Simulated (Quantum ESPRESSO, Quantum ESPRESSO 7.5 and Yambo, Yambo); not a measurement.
## CsI (Pm-3m): G0W0 on several meshes in Yambo

Wanted: mesh dependence of G0W0 for CsI (Pm-3m).

Calculated with Quantum ESPRESSO 7.5 and Yambo 5.3.0; PBE and many-body steps on it, plane waves.

**1. Starting point**

Symmetry: Pm-3m, No. 221, cubic system. The conventional cell has a = 4.567 Å, b = 4.567 Å, c = 4.567 Å, α = 90.00°, β = 90.00°, γ = 90.00°. Nearest to Cs lie 8 I at 3.95 Å. Nearest to I lie 8 Cs at 3.95 Å. Farther neighbours and most contacts between anions are not listed.

The cell and positions come from the Crystallography Open Database and are kept as given unless a step says otherwise. Spin-orbit coupling is left out unless a step names it.

**2. Empty states on the mesh, 4×4×4 mesh, 414 bands**

This step: Quantum ESPRESSO 7.5; DFT, PBE, plane waves, norm-conserving pseudopotentials.

The sums over transitions need many empty states on a uniform mesh; this step solves for them.

pw.in

```
&control
  calculation = 'nscf'
  prefix = 'x'
  outdir = 'o'
  pseudo_dir = 'pseudo'
/
&system
  ibrav = 0
  nat = 2
  ntyp = 2
  ecutwfc = 76.0
  nbnd = 414
  force_symmorphic = .true.
/
&electrons
  conv_thr = 1e-9
  electron_maxstep = 80
  diago_full_acc = .true.
  diago_thr_init = 5e-6
/
ATOMIC_SPECIES
  Cs 132.91 Cs.upf
  I 126.9 I.upf
CELL_PARAMETERS angstrom
  4.5667000000 0.0000000000 0.0000000000
  0.0000000000 4.5667000000 0.0000000000
  0.0000000000 0.0000000000 4.5667000000
ATOMIC_POSITIONS crystal
  Cs 0.0000000000 0.0000000000 0.0000000000
  I 0.5000000000 0.5000000000 0.5000000000
K_POINTS automatic
  4 4 4 0 0 0
```

Command:

```
$ OMP_NUM_THREADS=1 mpirun -n 4 pw.x -nk 4 -in pw.in > pw.out
```

The log of the run:

```text
Program PWSCF v.7.5 starts

     This program is part of the open-source Quantum ESPRESSO suite
     for quantum simulation of materials; please cite
         "P. Giannozzi et al., J. Phys.:Condens. Matter 21 395502 (2009);
         "P. Giannozzi et al., J. Phys.:Condens. Matter 29 465901 (2017);
         "P. Giannozzi et al., J. Chem. Phys. 152 154105 (2020);
     in publications or presentations arising from this work. More details at

     Atomic positions and unit cell read from directory:
     o/x.save/

     Message from routine setup:
[...]
38.3749  38.5163  39.2153  39.4885  40.0051  40.0051  40.6672  40.6672
     [... 40 further rows ...]
   143.3233 143.4008 143.8797 143.8937 143.9119 143.9119 143.9132 144.6708
   145.1332 145.1332 145.3343 145.3545 145.5551 145.8024

          k = 0.0000 0.2500 0.2500 (  7179 PWs)   bands (ev):

     [... further k-points ...]

     highest occupied, lowest unoccupied level (ev):     4.5003    8.3877

     XML data file, pseudopotentials, collected wavefunctions

=------------------------------------------------------------------------------=
   JOB DONE.
=------------------------------------------------------------------------------=
```

Wall time 2.6 min (4 MPI ranks of Arm Neoverse V1, shared host); peak memory 1.3 GiB.

Numbers from this step:

```
gap                                                           : 3.887 eV
k of the valence top                                          : 0, -0.5, -0.5
k of the conduction bottom                                    : 0, 0, 0
least direct gap                                              : 3.973 eV
k points computed                                             : 10
lowest point of the top converged band, above the valence top : 140.7571 eV
```

On this mesh the gap is 3.887 eV.

The density comes from a self-consistent run that is not shown.

**3. Conversion and set-up**

This step: Yambo 5.3.0; conversion and set-up on PBE, plane waves, norm-conserving pseudopotentials.

The states are converted to the many-body program's format and the q mesh is built.

Command:

```
$ (cd o/x.save; p2y > p2y.log; mv SAVE ../..); yambo > setup.log
```

The log of the run:

```text
 Yambo, version 5.3.0

 [02] CORE Variables Setup
 =========================

  [02.01] Unit cells
  ==================

  Cell kind             :  CUB
  Atoms in the cell     :  Cs  I
  number of Cs atoms    :  1
  number of I  atoms    :  1

  List of atomic masses
  Mass of Cs    :  132.9100
  Mass of I     :  126.9000

  List of atomic coordinates    : [cc]
  Cs1       :  0.000000  0.000000  0.000000  order 1
  I1       :  4.314906  4.314906  4.314906  order 2

  Alat factors          :  8.629812  8.629812  8.629812 [a.u.]
  Direct lattice volume :  642.6937 [a.u.]
[...]
IBZ Q-points                                      :  10
 BZ  Q-points                                      :   64

 K/Q-points units:
 rlu = crystal or reduced units; cc = cartesian coordinates; iku = interal k-units

 Q [ 1]         [rlu]:  0.000000  0.000000  0.000000
 Q [ 2]         [rlu]:  0.000000  0.000000  0.250000
 Q [ 3]         [rlu]:  0.000000  0.000000 -0.500000
[...]
Q [ 8]         [rlu]:  0.250000  0.250000 -0.500000
 Q [ 9]         [rlu]:  0.250000 -0.500000 -0.500000
 Q [10]         [rlu]: -0.500000 -0.500000 -0.500000

  [03.01] X indexes
  =================

   [03.01.01] Sigma indexes
   ========================

 [06] Game Over & Game summary
```

**4. 4×4×4**

Now the one-shot GW correction: screening in the RPA, then the self-energy of the levels asked for.

This step: G0W0 on PBE, plane waves, norm-conserving pseudopotentials.

gw2.in

```
HF_and_locXC
gw0
dyson
ppa
em1d
rim_cut
RandQpts= 1000000
RandGvec= 1 RL
EXXRLvcs= 76 Ry
VXCRLvcs= 304 Ry
Chimod= "HARTREE"
% BndsRnXp
 1 | 179 |
%
NGsBlkXp= 11.5 Ry
% LongDrXp
 1 | 1 | 1 |
%
% GbndRnge
 1 | 179 |
%
DysSolver= "n"
ExtendOut
PPAPntXp= 27.21138 eV
% QPkrange
 6 | 6 | 16 | 19 |
 1 | 1 | 16 | 19 |
%
```

Command:

```
$ OMP_NUM_THREADS=1 mpirun -n 4 yambo -F gw2.in -J gw2 -C gw2 > gw2.log
```

The log of the run:

```text
 Yambo, version 5.3.0

 [02] CORE Variables Setup
 =========================

  [... cell, symmetries and grids as in the set-up ...]

  [02.05] Energies & Occupations
  ==============================

  [X] === General ===
  [X] Electronic Temperature                        :  0.000000  0.000000 [eV K]
  [X] Bosonic    Temperature                        :  0.000000  0.000000 [eV K]
  [X] Finite Temperature mode                       : no
  [X] El. density                                   :  0.35700E+24 [cm-3]
  [X] Fermi Level                                   :  4.500338 [eV]

  [X] === Gaps and Widths ===
  [X] Conduction Band Min                           :  3.887360 [eV]
  [X] Valence Band Max                              :  0.000000 [eV]
  [X] Filled Bands                                  :  17
  [X] Empty Bands                                   :    18   414
  [X] Direct Gap                                    :  3.972814 [eV]
  [X] Direct Gap localized at k                     :  1
  [X] Indirect Gap                                  :  3.887360 [eV]
  [X] Indirect Gap between kpts                     :   6   1
  [X] Last valence band width                       :  1.295029 [eV]
  [X] 1st conduction band width                     :  3.311567 [eV]

 [03] Transferred momenta grid and indexing
 ==========================================

 IBZ Q-points                                      :  10
 BZ  Q-points                                      :   64

 K/Q-points units:
 rlu = crystal or reduced units; cc = cartesian coordinates; iku = interal k-units

 Q [ 1]         [rlu]:  0.000000  0.000000  0.000000
 Q [ 2]         [rlu]:  0.000000  0.000000  0.250000
 Q [ 3]         [rlu]:  0.000000  0.000000 -0.500000
 Q [ 4]         [rlu]:  0.000000  0.250000  0.250000
 Q [ 5]         [rlu]:  0.000000  0.250000 -0.500000
 Q [ 6]         [rlu]:  0.000000 -0.500000 -0.500000
 Q [ 7]         [rlu]:  0.250000  0.250000  0.250000
 Q [ 8]         [rlu]:  0.250000  0.250000 -0.500000
 Q [ 9]         [rlu]:  0.250000 -0.500000 -0.500000
 Q [10]         [rlu]: -0.500000 -0.500000 -0.500000

 [04] Coloumb potential Random Integration (RIM)
 ===============================================

  [04.01] RIM initialization
  ==========================

  * Diagonal components only detected *

  8 x (sBL volume)        :  0.048244 [a.u.]
  sBZ random points       :  1000000
  Points outside the sBZ  :   7992674
  RL volume               :  0.385954 [a.u.]
  Integrated volume       :  0.386308 [a.u.]

  [04.02] RIM integrals
  =====================

  Gamma point sphere radius             :  0.066034 [a.u.]
  Points outside the sphere             :   799758
  [Int_sBZ(q=0) 1/q^2]*(Vol_sBZ)^(-1/3) =:  7.677921
                                 should be <:  7.795600

  Summary of Coulomb integrals for non-metallic bands |Q|[au] RIM/Bare

  Q [1] 0.100000E-4 0.984904 * Q [2] 0.182020 1.050352
  Q [4] 0.257415 1.048056 * Q [7] 0.315267 1.034451
  Q [3] 0.364040 1.019613 * Q [5] 0.407009 1.017752
  Q [8] 0.445856 1.015471 * Q [6] 0.514830 1.012155
  Q [9] 0.546059 1.010963 * Q [10] 0.630535 1.008585

 [WARNING] [Xp] User bands 1-179 break level degeneracy

 [05] Dipoles
 ============

  [05.01] Setup: observables and procedures
  =========================================

  [WARNING] [x,Vnl] slows the Dipoles computation. To neglect it rename the ns.kb_pp file

 [06] Dynamic Dielectric Matrix (PPA)
 ====================================

 [WR./gw2//ndb.pp]---------------------------------------------------------------
  Brillouin Zone Q/K grids (IBZ/BZ)                :   10   64   10   64
  RL vectors                                       :   8829 [WF]
  Coulomb cutoff potential                         : none
  Electronic Temperature                           :  0.000000 [K]
  Bosonic    Temperature                           :  0.000000 [K]
  PPA    diel. fun.  energies                      : Perdew, Burke & Ernzerhof(X)+Perdew, Burke & Ernzerhof(C)
  wavefunctions                                    : Perdew, Burke & Ernzerhof(X)+Perdew, Burke & Ernzerhof(C)
  Global Gauge                                     : length
  X matrix size                                    :   485
  X band range                                     :    1  179
  X e/h energy range                               : -1.000000 -1.000000 [eV]
  X Time ordering                                  : R
  X Hxc Kernel                                     : HARTREE
  X Drude frequency                                :  0.000000  0.000000
  X poles                                          :  100.0000 [o/o]
  RL vectors in the sum                            :   8829
  [r,Vnl] included                                 : yes
  Field direction                                  :  0.577350E-5  0.577350E-5  0.577350E-5
  BZ energy Double Grid                            : no
  BZ energy DbGd points                            : 0
  BZ Q point size factor                           : -1.000000
  X Optical Averaged directions                    : none

 [07] Local Exchange-Correlation + Non-Local Fock
 ================================================

 [VXC] Plane waves :   57555
 [EXS] Plane waves :   7153

 QP @ state[ 1 ] K range:  1  1
 QP @ state[ 1 ] b range:  16  19
 QP @ state[ 2 ] K range:   6   6
 QP @ state[ 2 ] b range:  16  19

 [xc] Functional : Perdew, Burke & Ernzerhof(X)+Perdew, Burke & Ernzerhof(C)
 [xc] LIBXC used to calculate xc functional
  PP Number of Atomic Species                      :  2
  NLCC RL compoments                               :   57555
  PP Number of Atomic Species                      :  2
  NLCC RL compoments                               :   57555

 [xc] E_xc :  -25.08192 [Ha]
      E_xc :  -50.16385 [Ry]

  Local XC kind (lXC) : Perdew, Burke & Ernzerhof(X)+Perdew, Burke & Ernzerhof(C)
  Non-Local XC kind (nlXC) : Hartree-Fock

  Corrections @ K [1] :  [eV]
 <16|nlXC|16> = -16.09342 -0.89392E-17 <16|lXC|16> = -13.12568  0.47204E-16
 <17|nlXC|17> = -16.09342 -0.92366E-17 <17|lXC|17> = -13.12568 -0.18882E-15
 <18|nlXC|18> = -3.927436  0.95271E-18 <18|lXC|18> = -7.598691  0.18882E-15
 <19|nlXC|19> = -3.361523 -0.96525E-18 <19|lXC|19> = -7.045201  0.23602E-16

  Corrections @ K [6] :  [eV]
 <16|nlXC|16> = -15.58557 -0.83657E-17 <16|lXC|16> = -12.30861  0.12981E-15
 <17|nlXC|17> = -16.17147  0.15462E-16 <17|lXC|17> = -13.22670  0.37763E-15
 <18|nlXC|18> = -3.298994  0.35117E-18 <18|lXC|18> = -6.996225 -0.23602E-16
 <19|nlXC|19> = -4.113268 -0.44432E-18 <19|lXC|19> = -7.987630 -0.59005E-17

 [08] Dyson equation: Newton solver
 ==================================

  [08.01] G0W0 (W PPA)
  ====================

  [  GW  ] Bands range     :    1  179
  [GW/PPA] G damping       :  0.100000 [eV]

  QP @ state[ 1 ] K range:  1  1
  QP @ state[ 1 ] b range:  16  19
  QP @ state[ 2 ] K range:   6   6
  QP @ state[ 2 ] b range:  16  19

   Sc/G bands                                       :    1  179
   Sc/G damping                                     :  0.100000 ev
   Sc bands terminator                              : no
   Sx RL components                                 :   7153

   QP @ state[ 1 ] K range                          :  1  1
   QP @ state[ 1 ] b range                          :  16  19
   QP @ state[ 2 ] K range                          :   6   6
   QP @ state[ 2 ] b range                          :  16  19
   GF energies kind                                 : Perdew, Burke & Ernzerhof(X)+Perdew, Burke & Ernzerhof(C)
   GF WF`s kind                                     : Perdew, Burke & Ernzerhof(X)+Perdew, Burke & Ernzerhof(C)
   Xs energies kind                                 : Perdew, Burke & Ernzerhof(X)+Perdew, Burke & Ernzerhof(C)
   Xs WF`s kind                                     : Perdew, Burke & Ernzerhof(X)+Perdew, Burke & Ernzerhof(C)

 [11] Game Over & Game summary
```

This step gave:

| Quantity | Value |
| --- | --- |
| G0W0 gap on the points computed | 5.676 eV |
| starting gap on the mesh | 3.887 eV |
| k of the valence top | 0, -0.5, -0.5 |
| k of the conduction bottom | 0, 0, 0 |
| least direct G0W0 gap on the computed points | 5.776 eV |
| Z at the valence top | 0.8177 |
| Z at the conduction bottom | 0.8558 |

The gap on the mesh goes from 3.89 eV to 5.68 eV, a correction of +1.79 eV.

**5. Empty states on the mesh, 2×2×2 mesh, 179 bands**

This step: Quantum ESPRESSO 7.5; DFT, PBE, plane waves, norm-conserving pseudopotentials.

Changes to pw.in since step 2:

```diff
@@ -11,3 +11,3 @@
   ecutwfc = 76.0
-  nbnd = 414
+  nbnd = 179
   force_symmorphic = .true.
@@ -31,2 +31,2 @@
 K_POINTS automatic
-  4 4 4 0 0 0
+  2 2 2 0 0 0
```

Command:

```
$ OMP_NUM_THREADS=1 mpirun -n 4 pw.x -nk 4 -in pw.in > pw.out
```

The log of the run:

```text
[banner, memory and clock lines left out]
Program PWSCF v.7.5 starts

     Atomic positions and unit cell read from directory:
     o/x.save/

     Message from routine setup:
     using ibrav=0 with symmetry is DISCOURAGED, use correct ibrav instead

     G-vector sticks info

     bravais-lattice index     =            0
     lattice parameter (alat)  =       8.6298  a.u.
     unit-cell volume          =     642.6937 (a.u.)^3
     number of atoms/cell      =            2
     number of atomic types    =            2
     number of electrons       =        34.00
[...]
[... 11 further rows ...]
[...]
78.9607  79.5011  79.7493

          k = 0.0000-0.5000-0.5000 (  7184 PWs)   bands (ev):

  -169.0729-115.9301-115.9301-115.9300 -38.3299 -38.3253 -38.3253 -38.3137
[...]
38.5874  38.8532  38.8532  39.6712  39.6712  40.9796  43.3408  43.5807
     [... 11 further rows ...]
    75.4351  75.7938  76.4705  76.6806  76.8779  76.8779  77.9498  77.9498
    78.0577  80.3790  80.4031

          k =-0.5000-0.5000-0.5000 (  7208 PWs)   bands (ev):

     highest occupied, lowest unoccupied level (ev):     4.5003    8.3877

     XML data file, pseudopotentials, collected wavefunctions
```

Elapsed: 16 s, on 4 MPI ranks; peak memory 0.63 GiB; 65 s of CPU time.

This step gave:

```yaml
gap: 3.887 eV
k_of_the_valence_top: 0, -0.5, -0.5
k_of_the_conduction_bottom: 0, 0, 0
least_direct_gap: 3.973 eV
k_points_computed: 4
lowest_point_of_the_top_converged_band_above_the_valence_top: 73.2487 eV
```

On this mesh the gap is 3.887 eV.

(Continued in part 2 of 2.)

[Paths, hosts, dates, memory and timing lines, banners, echoed tables and standing remarks are left out of the program output.]

[Logs are printed without paths, hosts, clocks, repeated set-up lines and the standing remarks that a program may print on its own settings, such as how far it seeks lower states.]

[Runs of the session that timed out or met a known fault of the program may be left out.]

[Hosts, paths, dates, database ids (printed as entryN), source tags and the programs' standing remarks are cut or masked in the printed files.]
